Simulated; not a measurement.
# From PBE to G0W0: Bi2Te2Pb4S5 (Unnamed), part 2 of 2

How far does one-shot GW move the PBE gap of Bi2Te2Pb4S5 (Unnamed)?

PBE, then G0W0 on it, plane waves, PAW. Known limits of the many-body steps: finite bands, screening cutoff and k mesh; no spin-orbit coupling in G0W0; band order with spin-orbit coupling not checked.

So far. Step 2 (The PBE band structure): Over mesh and path the gap is 0.407 eV, direct, at k = Γ.

## 3. G0W0 on the 4×4×4 mesh

G0W0 replaces the xc potential by a self-energy built once from the orbitals of the start. Levels are corrected in the window of bands that the input names, at points of the mesh.

This step: G0W0 on PBE, plane waves, PAW; PAW set soft_1.

input.yaml reads:

```yaml
crystal:
  lattice:
    - [2.12239, 1.2253624378, 23.81981]
    - [-2.12239, 1.2253624378, 23.81981]
    - [0.0, -2.4507248757, 23.81981]
  atoms:
    - { symbol: Bi, position: [0.54632, 0.54632, 0.54632] }
    - { symbol: Bi, position: [0.45368, 0.45368, 0.45368] }
    - { symbol: Te, position: [0.85456, 0.85456, 0.85456] }
    - { symbol: Te, position: [0.14544, 0.14544, 0.14544] }
    - { symbol: Pb, position: [0.92812, 0.92812, 0.92812] }
    - { symbol: Pb, position: [0.07188, 0.07188, 0.07188] }
    - { symbol: Pb, position: [0.3094, 0.3094, 0.3094] }
    - { symbol: Pb, position: [0.6906, 0.6906, 0.6906] }
    - { symbol: S, position: [0.23765, 0.23765, 0.23765] }
    - { symbol: S, position: [0.76235, 0.76235, 0.76235] }
    - { symbol: S, position: [0.61879, 0.61879, 0.61879] }
    - { symbol: S, position: [0.38121, 0.38121, 0.38121] }
    - { symbol: S, position: [0.0, 0.0, 0.0] }
kpoints:
  mp_grid: { grid: [4, 4, 4] }
hamiltonian:
  xc: pbe
  pseudopotentials: { kind: paw, paw: { folder: soft_1 } }
scf:
  occupations: { method: fixed }
gw:
  n_empty_bands: 844
  ecut_chi: 100.0
  qp_bands: [v4, c4]
  qp_kpoints: band_edges
  screening: { model: contour_deformation }
```

Run with:

```console
dft run input.yaml --threads 2 --pin off --max-ram 92160MiB --backend cuda --events-out ev --progress --plain --runs-dir out --devices 1 --max-vram 13GiB
```

Numbers of over 12 decimals in the logs are rounded to 6 here.

The program printed:

```text
GPUs: using 1 of 1 available (devices: 1).
[...]
GPU FFT provider: cuFFT
GPU libraries: cuBLAS 13.8.2, cuFFT 12.4.0, cuSOLVER 12.3.4
Crystal: 13 atoms, lattice volume = 371.689 Å³
Basis set: ecut = 420 eV, 7219 PW (Γ)
Bands: 89, of which v1, the nominal top of the filled ones, is band 74 counted from 1 (73 counted from 0)
Symmetry: 12 space group operations
[...]
k-points: 13 of 64
[...]
GPU buffer pool allocated for 4251528 grid points (all kernels)
[...]
SCF iter   1: F=—  HF=-90911.692652 eV  |F-HF|=—  |Δ(HF+E_count)|=         —  Δρ=2.71e-2  dr2=6.49e0  ethr=3.10e-3  ⟨swp⟩=5.0  Hψ=3996  notcnv=0  defer=148
[...]
SCF iter  11: F=-90910.045630 eV  HF=-90910.045629 eV  |F-HF|=2.16e-8  |Δ(HF+E_count)|=   5.10e-7  Δρ=2.83e-6  dr2=5.45e-8  ethr=6.76e-11  ⟨swp⟩=13.2  Hψ=6102  notcnv=0
SCF 1 converged in 11 iterations: F = -90910.045630 eV  dr2 = 5.45e-8
[...]
NSCF: frozen V_eff on 13 k-points
the band table was solved once the SCF had ended and its energy, with any forces and stress, was formed, with the checks that follow a solve (4673 applications of the Hamiltonian). They found nothing against the state; the energy, forces and stress were not computed again (output.eigenvalues in the input reference)
[...]
G₀W₀ screening: q 1/13
[... further progress lines ...]
[...]
SCF converged after 11 iterations
Free energy (F): -90910.045630 eV
[...]
Internal energy: -90910.045630 eV  (E = F + TS)
E sigma→0 (E₀):  -90910.045630 eV
Fermi energy:    8.343034 eV
[...]
--- Band table (eV; the first three rows and the last of 13) ---
  k-point 0: bands = [... 70 lower, 7.5500, 7.5861, 7.7930, 8.3430, 8.7509, 9.3934, 9.7636, 9.8858, ... 11 higher]
  k-point 1: bands = [... 70 lower, 7.2629, 7.4849, 7.6630, 7.8042, 9.6436, 9.7639, 10.3088, 10.4339, ... 11 higher]
  k-point 2: bands = [... 70 lower, 7.0543, 7.1074, 7.2454, 8.0365, 9.0786, 9.8637, 10.1808, 10.2819, ... 11 higher]
  k-point 12: bands = [... 70 lower, 7.5495, 7.5495, 8.0091, 8.1411, 9.0055, 9.1182, 9.8986, 9.9094, ... 11 higher]
--- G₀W₀: contour deformation, 8 samples at zero and on the imaginary axis and 1 off it, 64 q-points, 844 empty bands' worth ---
  eigenvalues of the whole cell's RPA ε∞ on this k-mesh (on a slab, of 1 + 4πα/V) = 17.1359, 17.1359, 21.4197; static W/v taken at q = 0 is 0.037659
  bands read: the sum over 918 bands ends inside a degenerate multiplet in 1 slot, whose members it reads at an even weight; the widest, k=7: bands 918 to 919 (counted from 1) at 1/2 each
  gw.qp_kpoints: band_edges: 10 of 13 stored k-points solved, in 1 pass; an edge of the gap read off the rows below is read off those points alone
    valence top: of the k-points left out ik 11 came nearest to being solved in a further pass, in band 74 (counted from 1, as in the quasiparticle table): it holds the edge there only if its correction is more favourable than any solved in that band by at least 0.610 eV; those differ by 0.049 eV
    conduction bottom: of the k-points left out ik 11 came nearest to being solved in a further pass, in band 75 (counted from 1, as in the quasiparticle table): it holds the edge there only if its correction is more favourable than any solved in that band by at least 1.037 eV; those differ by 0.092 eV
  `?` marks the rows in doubt; gw_qp.tsv's column doubts and the gw_qp event give each row's grounds
    ik  band        ε_KS         Σx   Σc(E_QP)       V_xc       Z   E_QP_lin       E_QP  E_QP is
     0    71      7.5500   -15.7120     1.2154   -14.0837  0.7538     7.1566     7.1371  root ?
     0    72      7.5861   -16.5119     1.0315   -15.2418  0.7199     7.3686     7.3475  root
     0    73      7.7930   -15.4681     0.7153   -14.5010  0.7475     7.5385     7.5411  root ?
     0    74      8.3430   -15.6113    -0.0130   -15.3946  0.7748     8.1190     8.1133  root
     0    75      8.7509    -9.1715    -2.5241   -11.6612  0.8029     8.7164     8.7166  root
     0    76      9.3934    -9.8637    -3.0996   -12.9673  0.7562     9.3974     9.3974  root
     0    77      9.7636    -9.5001    -3.3489   -12.8963  0.8232     9.8115     9.8109  root
     0    78      9.8858    -9.5478    -3.2872   -12.9160  0.7755     9.9666     9.9669  root
     1    71      7.2629   -16.0445     1.4556   -14.1767  0.7451     6.8839     6.8507  root ?
     1    72      7.4849   -16.7574     1.3191   -15.1397  0.7514     7.1971     7.1863  root ?
     1    73      7.6630   -16.6213     1.1265   -15.2236  0.7335     7.4093     7.3918  root ?
     1    74      7.8042   -15.8370     0.8681   -14.6976  0.7527     7.5278     7.5329  root ?
     1    75      9.6436    -9.7166    -3.1455   -12.9103  0.7741     9.6918     9.6918  root
     1    76      9.7639    -9.2641    -3.2517   -12.5556  0.7601     9.8037     9.8037  root
     1    77     10.3088    -9.0548    -3.4629   -12.5899  0.7733    10.3810    10.3811  root
     1    78     10.4339    -9.8705    -3.4246   -13.4072  0.7665    10.5457    10.5460  root
     2    71      7.0543   -16.4105     1.6740   -14.3248  0.7409     6.6762     6.6426  root ?
     2    72      7.1074   -15.6533     1.1857   -14.0550  0.7099     6.7935     6.6948  root ?
     2    73      7.2454   -15.8930     1.0817   -14.4984  0.7629     6.9568     6.9325  root ?
     2    74      8.0365   -16.2927     0.5903   -15.4581  0.7688     7.7976     7.7922  root
     2    75      9.0786    -8.7832    -2.9403   -11.7124  0.7991     9.0675     9.0675  root
     2    76      9.8637    -9.2169    -3.2907   -12.5262  0.7798     9.8823     9.8823  root
     2    77     10.1808    -9.4286    -3.3669   -12.8738  0.8193    10.2595    10.2591  root
     2    78     10.2819    -9.0472    -3.3955   -12.5437  0.7826    10.3828    10.3830  root
     3    71      7.2708   -16.1004     1.4680   -14.2210  0.7451     6.8929     6.8594  root ?
     3    72      7.4430   -16.0844     1.1245   -14.6592  0.7429     7.1624     7.1423  root ?
     3    73      7.5345   -16.6555     1.2873   -15.0845  0.7427     7.2569     7.2507  root ?
     3    74      7.9174   -16.4246     0.8956   -15.2603  0.7588     7.6544     7.6488  root
     3    75      9.5287    -9.1563    -3.1578   -12.3500  0.7877     9.5646     9.5646  root
     3    76      9.9271    -9.8960    -3.2648   -13.2180  0.7461     9.9839     9.9843  root
     3    77     10.2380    -9.0607    -3.4438   -12.5673  0.7701    10.3007    10.3007  root
     3    78     10.4217    -9.7421    -3.4368   -13.2888  0.7686    10.5313    10.5316  root
     6    71      6.8390   -16.7575     1.7859   -14.5597  0.7449     6.4868     6.4271  root ?
     6    72      7.0025   -16.1024     1.6167   -14.0720  0.7389     6.6191     6.5889  root ?
     6    73      7.4879   -15.3773     0.8095   -14.2370  0.7862     7.1864     7.1570  root ?
     6    74      7.9731   -16.3042     0.6592   -15.4096  0.7644     7.7407     7.7379  root
     6    75      9.2130    -8.8659    -3.0404   -11.8927  0.7851     9.1993     9.1993  root
     6    76      9.6269    -9.7074    -3.0873   -12.8235  0.8088     9.6565     9.6559  root
     6    77     10.2104    -8.9018    -3.2108   -12.1789  0.8086    10.2773    10.2768  root
     6    78     10.4393    -9.5162    -3.4176   -13.0332  0.7655    10.5387    10.5387  root
     7    71      7.5497   -15.7096     1.2149   -14.0819  0.7538     7.1564     7.1369  root ?
     7    72      7.5497   -15.7096     1.2149   -14.0819  0.7538     7.1564     7.1369  root ?
     7    73      7.8929   -15.6719     0.6397   -14.7967  0.7453     7.6619     7.6574  root ?
     7    74      8.2556   -14.9860    -0.0248   -14.7852  0.7702     8.0326     8.0300  root
     7    75      8.8525    -9.6884    -2.5274   -12.1780  0.7901     8.8146     8.8147  root
     7    76      9.2792    -9.9155    -3.0080   -12.9240  0.7492     9.2796     9.2796  root
     7    77      9.8387    -9.4735    -3.3997   -12.9196  0.7819     9.8848     9.8850  root
     7    78      9.8965    -9.5939    -3.2869   -12.9614  0.7738     9.9770     9.9771  root
     8    71      7.2595   -16.0077     1.4461   -14.1489  0.7453     6.8791     6.8468  root ?
     8    72      7.3901   -16.6451     1.3865   -14.9704  0.7435     7.0996     7.1020  root ?
     8    73      7.5806   -16.5292     1.1810   -15.0751  0.7353     7.3188     7.3075  root ?
     8    74      7.8848   -16.0038     0.8179   -14.9107  0.7594     7.6133     7.6096  root ?
     8    75      9.5496    -9.6342    -3.0939   -12.7769  0.7823     9.5983     9.5983  root
     8    76      9.8794    -9.2314    -3.3153   -12.5824  0.7586     9.9154     9.9151  root
     8    77     10.3656    -9.5300    -3.4906   -13.0998  0.7603    10.4446    10.4447  root
     8    78     10.4069    -9.7612    -3.4216   -13.2974  0.7696    10.5211    10.5214  root
     9    71      6.8509   -15.6718     1.3043   -13.9547  0.7329     6.5346     6.4382  root ?
     9    72      7.0320   -16.3007     1.6564   -14.2316  0.7400     6.6522     6.6193  root ?
     9    73      7.4180   -15.6755     0.9555   -14.4065  0.7705     7.1190     7.1045  root ?
     9    74      7.9994   -16.2017     0.5994   -15.3640  0.7661     7.7648     7.7612  root
     9    75      9.1468    -8.9402    -2.9618   -11.8899  0.7908     9.1346     9.1346  root
     9    76      9.7125    -9.3619    -3.1728   -12.5606  0.8025     9.7388     9.7384  root
     9    77     10.3322    -9.1282    -3.4095   -12.6397  0.7779    10.4340    10.4342  root
     9    78     10.3573    -9.2684    -3.2779   -12.6216  0.7838    10.4326    10.4326  root
    10    71      7.2677   -16.0692     1.4602   -14.1973  0.7452     6.8886     6.8560  root ?
    10    72      7.3134   -16.1164     1.2994   -14.5166  0.7360     7.0204     7.0131  root ?
    10    73      7.4889   -16.5436     1.2636   -15.0077  0.7401     7.2169     7.2166  root ?
    10    74      7.9605   -16.3952     0.8455   -15.2767  0.7628     7.6961     7.6876  root ?
    10    75      9.4799    -9.2415    -3.1157   -12.3973  0.7911     9.5199     9.5200  root
    10    76     10.0195    -9.6427    -3.3333   -13.0221  0.7562    10.0656    10.0656  root
    10    77     10.2363    -9.4953    -3.4361   -13.0046  0.7488    10.3105    10.3095  root
    10    78     10.3976    -9.6749    -3.4298   -13.2173  0.7711    10.5098    10.5102  root
    12    71      7.5495   -15.7072     1.2143   -14.0801  0.7538     7.1562     7.1366  root ?
    12    72      7.5495   -15.7072     1.2143   -14.0801  0.7538     7.1562     7.1366  root ?
    12    73      8.0091   -16.2159     0.5979   -15.4079  0.7423     7.8080     7.7989  root
    12    74      8.1411   -14.3120     0.0860   -13.9833  0.7625     7.8953     7.8985  root ?
    12    75      9.0055    -9.6017    -2.7644   -12.3231  0.7705     8.9627     8.9626  root
    12    76      9.1182   -10.1652    -2.8387   -13.0103  0.7513     9.1246     9.1246  root
    12    77      9.8986    -9.4415    -3.4398   -12.9287  0.7684     9.9458     9.9459  root
    12    78      9.9094    -9.6609    -3.2851   -13.0260  0.7721     9.9893     9.9894  root
```

Elapsed: 12 min, on 1 × NVIDIA H100 80GB HBM3 (shared by 6 runs) with 2 threads of AMD EPYC 7R13 (Zen 3), shared host; peak memory 5.1 GiB; 13 min of CPU time.

This step gave:

* bands summed: 918
* RPA ε∞ on this mesh (eigenvalues): 17.14, 17.14, 21.42
* plane waves in the screening matrix: 831
* q-points in the mesh: 64
* G0W0 gap over the corrected points: 0.6032 eV
* k of the valence top: 0, 0, 0
* k of the conduction bottom: 0, 0, 0
* starting gap on the mesh: 0.4079 eV
* Z at the valence top: 0.7748
* Z at the conduction bottom: 0.8029
* least direct G0W0 gap over the corrected points: 0.6032 eV

Over 10 of 13 irreducible mesh points the G0W0 gap is 0.603 eV, direct, at k = Γ. The PBE gap of this run on the mesh is 0.408 eV. The two states that bound the G0W0 gap lie that far apart at the start, so the correction of the gap is 0.603 − 0.408 = +0.195 eV. The start of this run differs from the step before in mesh (6×6×6 and 4×4×4). The program marks 32 of the 80 corrected levels as in doubt (Σc rises), neither edge state among them.

Labels follow the order of the start: v1 is the top filled band, c1 the lowest empty one; levels that stay degenerate share a row, the window can cut a multiplet, doubted levels are not marked in this list, bands outside the window were not corrected, and the list may be a part of the corrected levels. Levels before and after the correction, in eV, zero at the valence-band top of each column:

```csv
,conduction bottom,valence top
Kohn-Sham,0.41,0.00
G0W0,0.60,0.00
```

```csv
,level,occupation,energy (eV)
Kohn-Sham,Γ v4,2,-0.793
Kohn-Sham,Γ v3,2,-0.757
Kohn-Sham,Γ v2,2,-0.550
Kohn-Sham,Γ v1,2,0.000
Kohn-Sham,Γ c1,0,0.408
Kohn-Sham,Γ c2,0,1.050
Kohn-Sham,Γ c3,0,1.421
Kohn-Sham,Γ c4,0,1.543
G0W0,Γ v4,2,-0.976
G0W0,Γ v3,2,-0.766
G0W0,Γ v2,2,-0.572
G0W0,Γ v1,2,0.000
G0W0,Γ c1,0,0.603
G0W0,Γ c2,0,1.284
G0W0,Γ c3,0,1.698
G0W0,Γ c4,0,1.854
```

The parts of the quasiparticle energy for the two states that bound the G0W0 gap, in eV on the run's own scale (QP = start + Σx + Σc − Vxc, with Σc at the quasiparticle energy):

```csv
edge,k,band,start,Σx,Σc,Vxc,Z,QP
valence top,Γ,74,8.343,−15.611,−0.013,−15.395,0.775,8.113
conduction bottom,Γ,75,8.751,−9.171,−2.524,−11.661,0.803,8.717
```

## 4. The runs together

Each gap is the least one over the points named; times are wall times on shared hosts, not benchmarks. A G0W0 time includes the run's own self-consistent start.

```csv
level,mesh,"files, cutoff","bands summed, screening",points,gap (eV),valence top,conduction bottom,least direct gap (eV),time
PBE,6×6×6,"soft_1 PAW, 420 eV",-,mesh and path,0.407,Γ,Γ,0.407,12 s
G0W0@PBE,4×4×4,"soft_1 PAW, 420 eV","918, 100 eV",10 of 13 irreducible mesh points,0.603,Γ,Γ,0.603,12 min
```

## 5. Summary of results

```json
{
 "PBE gap over mesh and path": "0.407 eV, direct, at k = Γ",
 "G0W0@PBE gap over 10 of 13 irreducible mesh points": "0.603 eV, direct, at k = Γ",
 "GW settings": "4×4×4 mesh, 844 empty bands, screening to 100 eV, PAW set soft_1 files",
 "known limits": "finite bands, screening cutoff and k mesh; no spin-orbit coupling in G0W0; band order with spin-orbit coupling not checked"
}
```

What this shows: Over 10 of 13 irreducible mesh points the G0W0 gap is 0.603 eV, direct, at k = Γ. The PBE gap of this run on the mesh is 0.408 eV. The two states that bound the G0W0 gap lie that far apart at the start, so the correction of the gap is 0.603 − 0.408 = +0.195 eV. The valence state moves by 8.113 − 8.343 = −0.230 eV and the conduction state by 8.717 − 8.751 = −0.034 eV, on the run's own scale; how far single levels stand from their limit in bands is not shown. Both edges that PBE shows over mesh and path lie at k points where levels were corrected. Levels at other points were not corrected, so a lower G0W0 gap elsewhere in the zone is not ruled out. No second run with other bands and screening cutoff is shown, so the distance to the basis limit is not known. For the G0W0 step: the program marks 32 of the 80 corrected levels as in doubt (Σc rises), neither edge state among them. The G0W0 runs are scalar-relativistic; no run with spin-orbit coupling is shown, so its effect in this cell, which holds Bi, Pb and Te, is not known. With heavy atoms and a narrow start gap, spin-orbit coupling can change the order of the bands at the edges; the order was not checked, and the scalar-relativistic G0W0 gap may be a model value. No pair of G0W0 runs that differ in the mesh alone is shown (4×4×4 is a supercell whose nearest images lie 17 Å apart), so the error from the mesh is not known here. G0W0 is shown with one set of atomic data (soft_1 PAW), so the error from the files is not known here.

[Paths, hosts, dates, memory and timing lines, banners, echoed tables and standing remarks are left out of the program output.]

[Logs are printed without paths, hosts, clocks, repeated set-up lines and the standing remarks that a program may print on its own settings, such as how far it seeks lower states.]

[Runs of the session that timed out or met a known fault of the program may be left out.]

[Cells called generated may have been cut or substituted from an entry of the Crystallography Open Database or the Materials Project.]

[Hosts, paths, dates, database ids (printed as entryN), source tags and the programs' standing remarks are cut or masked in the printed files.]

[Where an RPA ε∞ is given, it is that of the G0W0 mesh and is not shown converged in it. Names of k-points follow the symmetry that the program found, which can be lower than the space group named. Band edges on a path are those of the sampled points; other points can move an edge, and change direct to indirect where valleys lie close.]

[Hybrid gaps are those of their k-mesh and are not shown converged in it.]
